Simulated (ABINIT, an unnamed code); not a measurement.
# A GW run on InS (Pnnm) in ABINIT, with inputs changed

What do changed inputs do to GW on InS (Pnnm)?

Calculated with ABINIT 10.8.3; LDA and many-body steps on it, plane waves.

The database entry behind the starting cell differs from later determinations by our own check (old, unrefined inner coordinates), so it need not match the best structure at ambient conditions.

## Step 1: The structure

The structure is orthorhombic, space group Pnnm (No. 58). Conventional cell: a = 4.443 Å, b = 10.642 Å, c = 3.940 Å, α = 90.00°, β = 90.00°, γ = 90.00°. Nearest to In lie 3 S at 2.56 to 2.58 Å and 1 In at 2.80 Å. Nearest to S lie 3 In at 2.56 to 2.58 Å. Farther neighbours and most contacts between anions are not listed.

The cell and positions come from the Crystallography Open Database and are kept as given unless a step says otherwise.

## Step 2: Screening, 4×1×4 mesh, 150 bands, screening to 114.3 eV

This step: ABINIT 10.8.3; RPA screening on LDA, plane waves, norm-conserving pseudopotentials.

The RPA dielectric matrix is built and inverted for each q.

run.abi reads:

```
acell 3*1.0 Angstrom
rprim 
  4.443000000000 0.000000000000 0.000000000000
  0.000000000000 10.642000000000 0.000000000000
  0.000000000000 0.000000000000 3.940000000000
ntypat 2
znucl 49 16
natom 8
typat 1 1 1 1 2 2 2 2
xred 
  0.125000000000 0.121000000000 0.000000000000
  0.875000000000 0.879000000000 0.000000000000
  0.625000000000 0.379000000000 0.500000000000
  0.375000000000 0.621000000000 0.500000000000
  0.995000000000 0.355000000000 0.000000000000
  0.005000000000 0.645000000000 0.000000000000
  0.495000000000 0.145000000000 0.500000000000
  0.505000000000 0.855000000000 0.500000000000
pp_dirpath "pseudos"
pseudos "In.upf, S.upf"
ecut 33
ngkpt 4 1 4
nshiftk 1
shiftk 0 0 0
kptopt 1
chksymbreak 0
istwfk *1
occopt 1
irdwfk 1
optdriver 3
nband 150
ecuteps 4.2
inclvkb 2
awtr 1
symchi 1
indata_prefix "in"
outdata_prefix "out"
tmpdata_prefix "tmp"
```

The run is started by

```console
> OMP_NUM_THREADS=1 mpirun -n 4 abinit run.abi > log
```

Output:

```text
.Version 10.8.3 of ABINIT. v10.8.2 released Aug 2026.

 Symmetries : space group Pn n m (# 58); Bravais oP (primitive ortho.)
[... echo of the input left out ...]
== DATASET  1 ==================================================================
-   mpi_nproc: 4, omp_nthreads: 1 (-1 if OMP is not activated)

--- !DatasetInfo
iteration_state: {dtset: 1, }
dimensions: {natom: 8, nkpt: 9, mband: 150, nsppol: 1, nspinor: 1, nspden: 1, mpw: 11428, }
cutoff_energies: {ecut:  33.0, pawecutdg:  -1.0, }
electrons: {nelect:   1.08000000E+02, charge:   0.00000000E+00, occopt:   1.00000000E+00, tsmear:   1.00000000E-02, }

 SCREENING: Calculation of the susceptibility and dielectric matrices

 Based on a program developped by R.W. Godby, V. Olevano, G. Onida, and L. Reining.
 Incorporated in ABINIT by V. Olevano, G.-M. Rignanese, and M. Torrent.
.Using double precision arithmetic ; gwpc =  8

[... cell and pseudopotentials left out ...]
--------------------------------------------------------------------------------

 ==== K-mesh for the wavefunctions ====
 Number of points in the irreducible wedge :     9
[... list of points left out ...]
 Together with  8 symmetry operations and time-reversal symmetry
 yields    16 points in the full Brillouin Zone.

 ==== Q-mesh for the screening function ====
 Number of points in the irreducible wedge :     9
[... list of points left out ...]
 Together with  8 symmetry operations and time-reversal symmetry
 yields    16 points in the full Brillouin Zone.

 setmesh: FFT mesh size selected  =    36x   80x   32
          total number of points  =        92160

 vcoul_init : cutoff-mode = AUXILIARY_FUNCTION
 q-points for optical limit:   1
     1)      0.000010    0.000020    0.000030

- screening: taking advantage of time-reversal symmetry
- Maximum band index for partially occupied states nbvw = 54
- Remaining bands to be divided among processors   nbcw = 96
- Number of bands treated by each node ~24

 Number of electrons calculated from density =  108.0000; Expected =  108.0000
 average of density, n =  0.085908
 r_s =    1.4059
 omega_plasma =   28.2730 [eV]

 calculating chi0 at frequencies [eV] :
  1    0.000000E+00    0.000000E+00
  2    0.000000E+00    2.827296E+01

--------------------------------------------------------------------------------
  q-point number  1        q = ( 0.000000, 0.000000, 0.000000) [r.l.u.]
--------------------------------------------------------------------------------
[... chi0 elements left out ...]
 For q-point:  0.000010 0.000020 0.000030
  dielectric constant =   8.4302
  dielectric constant without local fields =   9.5327

  Average fulfillment of the sum rule on Im[epsilon] for q-point    1 :     36.92  [%]
[... wings left out ...]
  q-point number  2        q = ( 0.250000, 0.000000, 0.000000) [r.l.u.]
--------------------------------------------------------------------------------
[... chi0 elements left out ...]
  Average fulfillment of the sum rule on Im[epsilon] for q-point    2 :     40.28  [%]

 [... 7 further q-points ...]
```

The job ended after 11 min (4 MPI ranks of Intel Xeon Platinum 8375C at 2.90GHz (Ice Lake), shared host; peak memory 5.1 GiB).

This step gave:

```yaml
eps_infinity_with_local_fields_on_this_mesh_along_the_program_s_q_direction: 8.430
the_same_without_local_fields: 9.533
plasma_frequency: 28.27 eV
plane_waves_in_the_screening_matrix: 511
```

Local fields lower ε∞ by 12 %. On a Γ-centred mesh this coarse the value itself is usually too large, while a short band sum pulls it down.

## Step 3: Base

The self-energy is evaluated for the states that the input lists, and the levels follow from it, in one-shot runs by the linearised quasiparticle equation.

This step: G0W0 on LDA, plane waves, norm-conserving pseudopotentials.

run.abi: that of step 2 with these lines changed.

```diff
@@ -29,8 +29,17 @@
 irdwfk 1
-optdriver 3
+optdriver 4
 nband 150
+gwcalctyp 0
+ecutsigx 33
+symsigma 1
+nkptgw 2
+kptgw 
+  0.5000000000 0.0000000000 0.0000000000
+  0.0000000000 0.0000000000 0.0000000000
+bdgw 
+  53 56
+  53 56
 ecuteps 4.2
-inclvkb 2
-awtr 1
-symchi 1
+irdscr 1
+ppmodel 1
 indata_prefix "in"
```

Output:

```text
.Version 10.8.3 of ABINIT. v10.8.2 released Aug 2026.

 Symmetries : space group Pn n m (# 58); Bravais oP (primitive ortho.)
[... echo of the input left out ...]
== DATASET  1 ==================================================================
-   mpi_nproc: 4, omp_nthreads: 1 (-1 if OMP is not activated)

--- !DatasetInfo
iteration_state: {dtset: 1, }
dimensions: {natom: 8, nkpt: 9, mband: 150, nsppol: 1, nspinor: 1, nspden: 1, mpw: 11428, }
cutoff_energies: {ecut:  33.0, pawecutdg:  -1.0, }
electrons: {nelect:   1.08000000E+02, charge:   0.00000000E+00, occopt:   1.00000000E+00, tsmear:   1.00000000E-02, }

 SIGMA: Calculation of the GW corrections

 Based on a program developped by R.W. Godby, V. Olevano, G. Onida, and L. Reining.
 Incorporated in ABINIT by V. Olevano, G.-M. Rignanese, and M. Torrent.
.Using double precision arithmetic ; gwpc =  8

[... cell and pseudopotentials left out ...]
--------------------------------------------------------------------------------

 ==== K-mesh for the wavefunctions ====
 Number of points in the irreducible wedge :     9
[... list of points left out ...]
 Together with  8 symmetry operations and time-reversal symmetry
 yields    16 points in the full Brillouin Zone.

 ==== Q-mesh for screening function ====
 Number of points in the irreducible wedge :     9
[... list of points left out ...]
 Together with  8 symmetry operations and time-reversal symmetry
 yields    16 points in the full Brillouin Zone.

 vcoul_init : cutoff-mode = AUXILIARY_FUNCTION
 q-points for optical limit:   1
     1)      0.000010    0.000020    0.000030
 setmesh: FFT mesh size selected  =    54x  120x   48
          total number of points  =       311040

 Number of electrons calculated from density =  108.0000; Expected =  108.0000
 average of density, n =  0.085908
 r_s =    1.4059
 omega_plasma =   28.2730 [eV]

 === KS Band Gaps ===
  >>>> For spin  1
   Minimum direct gap =   2.0523 [eV], located at k-point      :   0.5000  0.0000  0.0000
   Fundamental gap    =   1.4424 [eV], Top of valence bands at :   0.5000  0.0000  0.0000
                                       Bottom of conduction at :   0.0000  0.0000  0.0000
 SIGMA fundamental parameters:
 PLASMON POLE MODEL  1
 number of plane-waves for SigmaX                11391
 number of plane-waves for SigmaC and W            511
 number of plane-waves for wavefunctions         11391
 number of bands                                   150
 number of independent spin polarizations            1
 number of spinorial components                      1
 number of k-points in IBZ                           9
 number of q-points in IBZ                           9
 number of symmetry operations                       8
 number of k-points in BZ                           16
 number of q-points in BZ                           16
 number of frequencies for dSigma/dE                 9
 frequency step for dSigma/dE [eV]                0.25
 number of omega for Sigma on real axis              0
 max omega for Sigma on real axis  [eV]           0.00
 zcut for avoiding poles [eV]                     0.10

 EPSILON^-1 parameters (SCR file):
 dimension of the eps^-1 matrix on file            511
 dimension of the eps^-1 matrix used               511
 number of plane-waves for wavefunctions         11391
 number of bands                                   150
 number of q-points in IBZ                           9
 number of frequencies                               2
 number of real frequencies                          1
 number of imag frequencies                          1

 matrix elements of self-energy operator (all in [eV])

 Perturbative Calculation

--- !SelfEnergy_ee
iteration_state: {dtset: 1, }
kpoint     : [   0.500,    0.000,    0.000, ]
spin       : 1
KS_gap     :    2.052
QP_gap     :    2.831
Delta_QP_KS:    0.779
data: !SigmaeeData |
     Band     E0 <VxcDFT>   SigX SigC(E0)      Z dSigC/dE  Sig(E)    E-E0       E
       53   4.932 -12.794 -14.024   1.394   0.790  -0.266 -12.665   0.129   5.061
       54   4.932 -12.794 -14.024   1.394   0.790  -0.266 -12.665   0.129   5.061
       55   6.984 -12.210  -8.359  -2.719   0.802  -0.247 -11.302   0.908   7.892
       56   6.984 -12.210  -8.359  -2.719   0.802  -0.247 -11.302   0.908   7.892

--- !SelfEnergy_ee
iteration_state: {dtset: 1, }
kpoint     : [   0.000,    0.000,    0.000, ]
spin       : 1
KS_gap     :    2.113
QP_gap     :    3.023
Delta_QP_KS:    0.909
data: !SigmaeeData |
     Band     E0 <VxcDFT>   SigX SigC(E0)      Z dSigC/dE  Sig(E)    E-E0       E
       53   4.039 -13.459 -16.252   2.645   0.770  -0.299 -13.573  -0.114   3.924
       54   4.261 -12.904 -14.811   1.978   0.778  -0.285 -12.849   0.055   4.316
       55   6.374 -13.131  -9.451  -2.466   0.794  -0.259 -12.167   0.964   7.338
       56   7.525 -13.439  -9.568  -2.720   0.783  -0.277 -12.537   0.901   8.426

== END DATASET(S) ==============================================================
================================================================================

 -outvars: echo values of variables after computation  --------
           etotal      0.0000000000E+00
            nband         150
             nkpt           9
          spgroup          58
 [... the other variables as echoed above ...]

 Calculation completed.
```

Elapsed: 56 s, on 4 MPI ranks; peak memory 3.9 GiB.

Numbers from this step:

| Property | Result |
| --- | --- |
| G0W0 gap on the points computed | 2.277 eV |
| starting gap on the mesh | 1.442 eV |
| k of the valence top | 0.5, 0, 0 |
| k of the conduction bottom | 0, 0, 0 |
| Z at the valence top | 0.79 |
| Z at the conduction bottom | 0.794 |
| least direct G0W0 gap on the computed points | 2.831 eV |

The gap on the mesh goes from 1.44 eV to 2.28 eV, a correction of +0.83 eV.

## Step 4: Fewer bands in the self-energy

run.abi: that of step 3 with these lines changed.

```diff
@@ -30,3 +30,3 @@
 optdriver 4
-nband 150
+nband 60
 gwcalctyp 0
```

Output:

```text
.Version 10.8.3 of ABINIT. v10.8.2 released Aug 2026.

 Symmetries : space group Pn n m (# 58); Bravais oP (primitive ortho.)
[... echo of the input left out ...]
== DATASET  1 ==================================================================
-   mpi_nproc: 4, omp_nthreads: 1 (-1 if OMP is not activated)

--- !DatasetInfo
iteration_state: {dtset: 1, }
dimensions: {natom: 8, nkpt: 9, mband: 60, nsppol: 1, nspinor: 1, nspden: 1, mpw: 11428, }
cutoff_energies: {ecut:  33.0, pawecutdg:  -1.0, }
electrons: {nelect:   1.08000000E+02, charge:   0.00000000E+00, occopt:   1.00000000E+00, tsmear:   1.00000000E-02, }

 SIGMA: Calculation of the GW corrections

 Based on a program developped by R.W. Godby, V. Olevano, G. Onida, and L. Reining.
 Incorporated in ABINIT by V. Olevano, G.-M. Rignanese, and M. Torrent.
.Using double precision arithmetic ; gwpc =  8

[... cell and pseudopotentials left out ...]
--------------------------------------------------------------------------------

 ==== K-mesh for the wavefunctions ====
 Number of points in the irreducible wedge :     9
[... list of points left out ...]
 Together with  8 symmetry operations and time-reversal symmetry
 yields    16 points in the full Brillouin Zone.

 ==== Q-mesh for screening function ====
 Number of points in the irreducible wedge :     9
[... list of points left out ...]
 Together with  8 symmetry operations and time-reversal symmetry
 yields    16 points in the full Brillouin Zone.

 vcoul_init : cutoff-mode = AUXILIARY_FUNCTION
 q-points for optical limit:   1
     1)      0.000010    0.000020    0.000030
 setmesh: FFT mesh size selected  =    54x  120x   48
          total number of points  =       311040

 Number of electrons calculated from density =  108.0000; Expected =  108.0000
[...]
number of omega for Sigma on real axis              0
 max omega for Sigma on real axis  [eV]           0.00
 zcut for avoiding poles [eV]                     0.10

 EPSILON^-1 parameters (SCR file):
 dimension of the eps^-1 matrix on file            511
 dimension of the eps^-1 matrix used               511
 number of plane-waves for wavefunctions         11391
 number of bands                                   150
 number of q-points in IBZ                           9
 number of frequencies                               2
 number of real frequencies                          1
 number of imag frequencies                          1

 matrix elements of self-energy operator (all in [eV])

 Perturbative Calculation

--- !SelfEnergy_ee
iteration_state: {dtset: 1, }
kpoint     : [   0.500,    0.000,    0.000, ]
spin       : 1
KS_gap     :    2.052
QP_gap     :    3.222
Delta_QP_KS:    1.169
data: !SigmaeeData |
     Band     E0 <VxcDFT>   SigX SigC(E0)      Z dSigC/dE  Sig(E)    E-E0       E
       53   4.932 -12.794 -14.024   3.195   0.825  -0.212 -11.173   1.621   6.553
       54   4.932 -12.794 -14.024   3.195   0.825  -0.212 -11.173   1.621   6.553
       55   6.984 -12.210  -8.359  -0.574   0.852  -0.174  -9.420   2.790   9.774
[...]
--- !SelfEnergy_ee
iteration_state: {dtset: 1, }
kpoint     : [   0.000,    0.000,    0.000, ]
spin       : 1
KS_gap     :    2.113
QP_gap     :    3.295
Delta_QP_KS:    1.182
data: !SigmaeeData |
     Band     E0 <VxcDFT>   SigX SigC(E0)      Z dSigC/dE  Sig(E)    E-E0       E
[...]
55   6.374 -13.131  -9.451  -0.521   0.835  -0.197 -10.493   2.638   9.013
       56   7.525 -13.439  -9.568  -0.692   0.824  -0.213 -10.818   2.620  10.145

== END DATASET(S) ==============================================================
================================================================================

 -outvars: echo values of variables after computation  --------
           etotal      0.0000000000E+00
            nband          60
             nkpt           9
          spgroup          58
 [... the other variables as echoed above ...]

 Calculation completed.
```

Wall time 38 s (4 MPI ranks); peak memory 3.7 GiB; 2.5 min of CPU time.

Numbers from this step:

| Property | Result |
| --- | --- |
| G0W0 gap on the points computed | 2.46 eV |
| starting gap on the mesh | 1.442 eV |
| k of the valence top | 0.5, 0, 0 |
| k of the conduction bottom | 0, 0, 0 |
| Z at the valence top | 0.825 |
| Z at the conduction bottom | 0.835 |
| least direct G0W0 gap on the computed points | 3.221 eV |

(Part 1 of 2 ends here.)

[Paths, hosts, dates, memory and timing lines, banners, echoed tables and standing remarks are left out of the program output.]

[Logs are printed without paths, hosts, clocks, repeated set-up lines and the standing remarks that a program may print on its own settings, such as how far it seeks lower states.]

[Runs of the session that timed out or met a known fault of the program may be left out.]

[Hosts, paths, dates, database ids (printed as entryN), source tags and the programs' standing remarks are cut or masked in the printed files.]

[G0W0 gaps are taken among the corrected bands and points alone; a level outside them can change the order at an edge.]

[Where the unnamed code stands beside ABINIT at settings called matched, ABINIT's density can come from a denser mesh and the files from another edition; pairs whose starting gaps differed by over 0.03 eV were left out, so agreement reads better than it is.]
